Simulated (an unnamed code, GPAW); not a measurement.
**Accuracy in the optics of MoI2O2 (model structure)**

Aim: to see which settings the spectrum of MoI2O2 (model structure) depends on. The cell was made here by substitution or stacking, whether or not such a phase is known. The cell is first relaxed with the unnamed code.

Program: GPAW 26.7.0. Level of theory: DFT, PBE, plane-wave PAW (GPAW data sets), scalar-relativistic, RPA, optical limit. Results are calculated unless marked as measured.

This is a report of a sequence of runs, with most program output left out.

## (1) Starting point

The cell holds 5 atoms: 2 I, 1 Mo and 2 O. Cell: a = 3.701 Å, b = 3.856 Å, c = 34.355 Å, α = 90.0°, β = 90.0°, γ = 90.0°. All W replaced by Mo in a single layer of WI2O2. Vacuum lies along c. The height across the vacuum is the one that the program set for its solve, not the one typed.

## (2) Relaxation

Spectra hang on bond lengths, so the cell is first brought to its minimum.

This step: DFT, PBE, plane-wave PAW, default files, scalar-relativistic, relaxation (unnamed code).

File input.yaml:

```yaml
crystal:
  lattice:
    - [3.70121734, 0.0, 0.0]
    - [0.0, 3.85574741, 0.0]
    - [0.0, 0.0, 21.34500075]
  atoms:
    - { symbol: I, position: [0.0, 0.0, 0.62362897] }
    - { symbol: I, position: [0.0, 0.0, 0.37637103] }
    - { symbol: Mo, position: [0.0, 0.0, 0.5] }
    - { symbol: O, position: [0.5, 0.0, 0.5] }
    - { symbol: O, position: [0.0, 0.5, 0.5] }
  periodic: [true, true, false]
kpoints:
  mp_grid: { grid: [6, 6, 1] }
scf:
  occupations: { method: fermi_dirac, width: 0.05 }
hamiltonian:
  xc: pbe
output:
  forces: true
  stress: true
relax:
  f_tol: 0.02
  max_steps: 50
  cell: {}
```

Started as:

```sh
> dft run input.yaml --threads 1 --pin off --max-ram 4096MiB --backend cpu --events-out ev --progress --plain --runs-dir out
```

Run time: 1.8 min. Hardware: 1 thread of Intel Xeon Platinum 8488C (Sapphire Rapids), shared host; peak memory 0.78 GiB.

With the open boundary the program solves in a cell lengthened to 34.4 Å along the normal; volumes below are of that cell.

Relaxation path:

```csv
step,energy less that of the first step (eV),largest force component (eV/Å),volume (Å³)
1,0.0000,1.0153,490.29
2,-0.1281,0.5154,496.25
3,-0.1768,0.1563,495.94
4,-0.1811,0.0002,497.38
5,-0.1818,0.0010,496.22
6*,-0.1848,0.0010,496.22
7,-0.1847,0.0000,496.49
8*,-0.1848,0.0000,496.49
```

Relaxation steps marked * repeat the geometry before them on a plane-wave basis chosen anew for their cell, so energy and pressure can jump there.

Forces are held to the 8 operations that the run works with; a distortion that breaks them can't arise in this run.

```csv
cell as run,before,after,change
a (Å),3.701,3.801,+2.7 %
b (Å),3.856,3.802,-1.4 %
```

The atoms that moved most (Å, along periodic axes as changes of fractional coordinates times the final cell, across vacuum about the mean position):

```csv
atom,dx,dy,dz,length
I2,0.000,0.000,-0.101,0.101
I1,0.000,0.000,0.101,0.101
```

The relaxed structure:

```xyz
5
Lattice="3.8015 0.0000 0.0000 0.0000 3.8016 0.0000 0.0000 0.0000 34.3554" Properties=species:S:1:pos:R:3
I     0.0000    0.0000   13.4126
I     0.0000    0.0000    7.9324
Mo    0.0000    0.0000   10.6725
O     1.9007    0.0000   10.6725
O     0.0000    1.9008   10.6725
```

## (3) Ground state

The self-consistent density comes first; it also tells whether there is a gap, which decides the occupations and the need for a Drude term.

This step: DFT, PBE, plane-wave PAW (GPAW data sets), scalar-relativistic, ground state (GPAW 26.7.0).

The cell differs from the one that the last finished run ended in (c 34.355 → 21.345 Å).

File gs.py:

```python
from ase import Atoms
from ase.dft.bandgap import bandgap
from gpaw import GPAW, PW, FermiDirac

atoms = Atoms(['I', 'I', 'Mo', 'O', 'O'],
              cell=[[3.801528766467, 0.000000000000, 0.000000000000],
                    [0.000000000000, 3.801528766467, 0.000000000000],
                    [0.000000000000, 0.000000000000, 21.345000750000]],
              scaled_positions=[[1.000000000000, 1.000000000000, 0.628373438000],
                                [0.000000000000, 0.000000000000, 0.371626562000],
                                [1.000000000000, 0.000000000000, 0.500000000000],
                                [0.500000000000, 0.000000000000, 0.500000000000],
                                [1.000000000000, 0.500000000000, 0.500000000000]],
              pbc=[True, True, False])
atoms.calc = GPAW(mode=PW(450), xc='PBE', kpts={'size': (6, 6, 1), 'gamma': True},
                  occupations=FermiDirac(0.05), maxiter=150, txt='gs.txt')
print('energy (eV)', atoms.get_potential_energy())
print('Fermi level (eV)', atoms.calc.get_fermi_level())
print('valence electrons', atoms.calc.get_number_of_electrons())
print('gap (eV)', bandgap(atoms.calc, output=None)[0])
print('direct gap (eV)', bandgap(atoms.calc, direct=True, output=None)[0])
atoms.calc.write('gs.gpw')
```

Started as:

```sh
> OMP_NUM_THREADS=1 python gs.py
```

Read-outs, printed or worked out from the files:

- energy: -28.49 eV
- Fermi energy: -1.626 eV
- electrons: 40

There are states at the Fermi level within the smearing, so the occupations stay smeared and the carriers get a Drude term.

## (4) Bands for the response

At the fixed density, many empty bands are solved on the mesh of the response, since the spectrum sums over them.

This step: DFT, PBE, plane-wave PAW (GPAW data sets), scalar-relativistic, bands at fixed density (GPAW 26.7.0).

File nscf.py:

```python
from ase.dft.bandgap import bandgap
from gpaw import GPAW, FermiDirac

calc = GPAW('gs.gpw').fixed_density(kpts={'size': (18, 18, 1), 'gamma': True}, nbands=80, convergence={'bands': 74},
                                    occupations=FermiDirac(0.05), txt='nscf.txt')
print('gap (eV)', bandgap(calc, output=None)[0])
print('direct gap (eV)', bandgap(calc, direct=True, output=None)[0])
print('top band over the Fermi level (eV)', min(calc.get_eigenvalues(kpt=k)[73] for k in range(len(calc.get_ibz_k_points()))) - calc.get_fermi_level())
calc.write('full.gpw', mode='all')
```

Started as:

```sh
> OMP_NUM_THREADS=1 python nscf.py
```

## (5) Dielectric function, RPA

Local fields let the induced charge screen the field inside the cell, which as a rule lowers ε, most along directions where the density is uneven.

This step: DFT, PBE, plane-wave PAW (GPAW data sets), scalar-relativistic, RPA, optical limit (GPAW 26.7.0).

File df.py:

```python
from gpaw.response.df import DielectricFunction

df = DielectricFunction('full.gpw', frequencies={'type': 'nonlinear', 'domega0': 0.03, 'omega2': 8},
                        ecut=80,
                        eta=0.2,
                        nbands=74,
                        truncation='2D',
                        rate=0.05,
                        txt='df.txt')
for direction in ['x', 'y', 'z']:
    df.get_polarizability(xc='RPA', direction=direction, filename=f'df_{direction}.csv')
```

Started as:

```sh
> OMP_NUM_THREADS=1 python df.py
```

Numbers from this step:

* strongest absorbance peak: 1.316 eV
* peak absorbance: 14.97 %

Absorbance of the free sheet, E ∥ x or y against photon energy; read off at these points:

```csv
photon energy (eV),"absorbance of the free sheet, E ∥ x or y (%)"
0.50,1.32
1.00,5.36
1.31,14.9
1.50,11.3
2.00,5.42
2.50,3.58
3.00,3.33
3.50,3.37
4.00,3.73
4.50,4.28
5.00,3.42
5.50,4.27
6.00,4.66
6.50,4.19
7.00,5.35
7.50,7.05
8.00,9.47
8.50,10.8
9.00,11.2
9.15,11.6
9.50,11.1
10.00,10.1
10.50,10.1
11.00,8.34
11.50,7.78
12.00,6.57
12.50,6.15
13.00,7.29
13.50,7.77
14.00,8.75
14.50,8.92
15.00,9.72
15.50,8.58
16.00,8.10
16.50,7.52
17.00,7.33
17.50,7.01
18.00,6.79
18.50,7.11
```

## (6) Broadening, 0.3 eV

The broadening is typed; it stands in for lifetimes and for the finite mesh, and it sets peak heights.

Changes to df.py since step 5:

```diff
@@ -4,3 +4,3 @@
                         ecut=80,
-                        eta=0.2,
+                        eta=0.3,
                         nbands=74,
@@ -9,3 +9,3 @@
                         txt='df.txt')
-for direction in ['x', 'y', 'z']:
+for direction in ['x']:
     df.get_polarizability(xc='RPA', direction=direction, filename=f'df_{direction}.csv')
```

Started as:

```sh
> OMP_NUM_THREADS=1 python df.py
```

This step gave:

* strongest absorbance peak: 1.348 eV
* peak absorbance: 11.54 %

The absorbance of the free sheet has structure finer than the step of the table below, so its rows give means over 1 eV, whole bins alone (the curve runs from 0.305 to 18.6 eV). Peaks (eV: height): base run 1.3: 15.0, 9.2: 11.6, 15.1: 9.86; broadening, 0.3 eV 1.3: 11.5, 9.2: 11.1, 15.1: 9.39.

The runs together. Absorbance of the free sheet against photon energy; means over each step:

```csv
photon energy (eV),base run (%),"broadening, 0.3 eV (%)"
1,7.05,6.16
2,6.16,6.35
3,3.21,3.46
4,3.71,3.74
5,3.73,3.85
6,4.47,4.50
7,5.49,5.59
8,9.19,8.98
9,11.2,10.9
10,10.5,10.3
11,8.53,8.56
12,6.82,6.97
13,7.09,7.17
14,8.59,8.49
15,9.23,9.05
16,8.04,8.05
17,7.33,7.33
18,6.92,6.93
```

The strongest peak goes from 1.32 to 1.35 eV.

## (7) Carrier damping, 0.4 eV

The Drude term's damping is changed.

Changes to df.py since step 6:

```diff
@@ -4,6 +4,6 @@
                         ecut=80,
-                        eta=0.3,
+                        eta=0.2,
                         nbands=74,
                         truncation='2D',
-                        rate=0.05,
+                        rate=0.4,
                         txt='df.txt')
```

Started as:

```sh
> OMP_NUM_THREADS=1 python df.py
```

Numbers from this step:

* strongest absorbance peak: 1.314 eV
* peak absorbance: 15.40 %

The runs together. The absorbance of the free sheet by photon energy; read off at these points:

```csv
photon energy (eV),base run (%),"carrier damping, 0.4 eV (%)"
1.0,5.36,-
1.3,14.9,15.3
2.0,5.42,5.69
3.0,3.33,3.46
4.0,3.73,3.81
5.0,3.42,3.46
6.0,4.66,4.70
7.0,5.35,5.37
8.0,9.47,9.49
9.0,11.2,11.3
9.2,11.6,11.6
10.0,10.1,10.1
11.0,8.34,8.35
12.0,6.57,6.58
13.0,7.29,7.30
14.0,8.75,8.75
15.0,9.72,9.73
16.0,8.10,8.10
17.0,7.33,7.33
18.0,6.79,6.79
```

The strongest peak hardly moves (1.316 to 1.314 eV).

## (8) Fewer bands

Transitions reach only as high as the empty bands summed, and the bands left out also lower the static response.

Changes to df.py since step 7:

```diff
@@ -5,5 +5,5 @@
                         eta=0.2,
-                        nbands=74,
+                        nbands=38,
                         truncation='2D',
-                        rate=0.4,
+                        rate=0.05,
                         txt='df.txt')
```

Started as:

```sh
> OMP_NUM_THREADS=1 python df.py
```

This step gave:

| Property | Result |
| --- | --- |
| strongest absorbance peak | 1.317 eV |
| peak absorbance | 14.97 % |

The runs together. The absorbance of the free sheet by photon energy; read off at these points:

```csv
photon energy (eV),base run (%),fewer bands (%)
1.0,5.36,5.34
1.3,14.9,14.9
2.0,5.42,5.44
3.0,3.33,3.31
4.0,3.73,3.70
5.0,3.42,3.41
6.0,4.66,-
7.0,5.35,-
8.0,9.47,-
9.0,11.2,-
9.2,11.6,-
10.0,10.1,-
11.0,8.34,-
12.0,6.57,-
13.0,7.29,-
14.0,8.75,-
15.0,9.72,-
16.0,8.10,-
17.0,7.33,-
18.0,6.79,-
```

The strongest peak stays at 1.32 eV.

## (9) Coarser mesh, 6×6×1

The spectrum is a sum over the zone, so the mesh is the first thing to converge.

This step: DFT, PBE, plane-wave PAW (GPAW data sets), scalar-relativistic, bands at fixed density (GPAW 26.7.0).

Changes to nscf.py since step 4:

```diff
@@ -3,3 +3,3 @@
 
-calc = GPAW('gs.gpw').fixed_density(kpts={'size': (18, 18, 1), 'gamma': True}, nbands=80, convergence={'bands': 74},
+calc = GPAW('gs.gpw').fixed_density(kpts={'size': (6, 6, 1), 'gamma': True}, nbands=80, convergence={'bands': 74},
                                     occupations=FermiDirac(0.05), txt='nscf.txt')
```

Started as:

```sh
> OMP_NUM_THREADS=1 python nscf.py
```

## (10) Dielectric function on the coarser mesh, 6×6×1

This step: DFT, PBE, plane-wave PAW (GPAW data sets), scalar-relativistic, RPA, optical limit (GPAW 26.7.0).

Changes to df.py since step 8:

```diff
@@ -5,3 +5,3 @@
                         eta=0.2,
-                        nbands=38,
+                        nbands=74,
                         truncation='2D',
```

Started as:

```sh
> OMP_NUM_THREADS=1 python df.py
```

The sum runs over mesh points 0.28 Å⁻¹ apart with no interpolation, so peaks are partly noise of the mesh, and the Drude plasma energy, a sum over the Fermi surface, isn't converged.

The absorbance of the free sheet has structure finer than the step of the table below, so its rows give means over 0.5 eV, whole bins alone (the curve runs from 0.305 to 18.6 eV). Peaks (eV: height): base run 1.31: 15.0, 9.15: 11.6, 15.05: 9.86; dielectric function on the coarser mesh, 6×6×1 1.28: 24.0, 5.61: 5.99, 7.10: 9.30, 9.15: 11.4, 10.45: 15.3, 15.25: 11.5.

The runs together. Absorbance of the free sheet against photon energy; means over each step:

```csv
photon energy (eV),base run (%),"dielectric function on the coarser mesh, 6×6×1 (%)"
1.0,6.49,12.2
1.5,11.6,15.3
2.0,5.71,4.85
2.5,3.53,3.42
3.0,3.18,4.12
3.5,3.24,3.48
4.0,3.64,3.69
4.5,4.10,4.54
5.0,3.50,4.59
5.5,4.26,5.23
6.0,4.60,4.07
6.5,4.17,3.49
7.0,5.43,7.48
7.5,7.13,6.41
8.0,9.37,7.98
8.5,10.8,9.64
9.0,11.3,10.5
9.5,11.2,9.29
10.0,10.3,10.5
10.5,10.0,13.9
11.0,8.37,10.3
11.5,7.76,7.99
12.0,6.71,5.79
12.5,6.24,5.31
13.0,7.19,6.07
13.5,7.89,7.30
14.0,8.71,7.48
14.5,8.86,7.93
15.0,9.51,9.77
15.5,8.66,10.5
16.0,8.08,9.18
16.5,7.57,8.57
17.0,7.35,6.97
17.5,7.02,5.95
18.0,6.85,6.61
```

## (11) Outcome

| Quantity | Value |
| --- | --- |
| strongest absorbance peak | 1.32 eV |
| peak absorbance | 15.0 % |

What this shows: In the base run the highest peak of the absorbance, the carriers’ rise at the lowest energies apart, is 15.0 % of normally incident light, at 1.32 eV (E ∥ x, up to 19 eV). The carriers' damping of 0.05 eV is typed, not computed; it shapes the response at the lowest energies. The run has no spin polarisation; magnetic order or correlation, untested here, could change the spectrum. Spin-orbit coupling is left out although heavy atoms are present. The sum runs over mesh points, so small or evenly spaced maxima can still be ripples of the mesh. The curves end at 19 eV, about where the summed bands run out. GPAW gives the polarisability directly, with the Coulomb interaction cut off across the sheet. In this version of GPAW the matrix elements of the optical limit are incomplete, which can lower ε − 1 by up to a tenth where first-row anions or d states rule, and shift it by more in d metals. GPAW's carrier term has the form −ωp²/(ω + i·rate)², which damps like twice the rate and fails at low energy, so the curves leave the lowest energies out.

[Machine, clock and banner lines and Python warnings are left out of the logs.]

[Logs are printed without paths, hosts, clocks, repeated set-up lines and the standing remarks that a program may print on its own settings, such as how far it seeks lower states.]

[Hosts, paths, dates, database ids (printed as entryN), source tags and the programs' standing remarks are cut or masked in the printed files.]
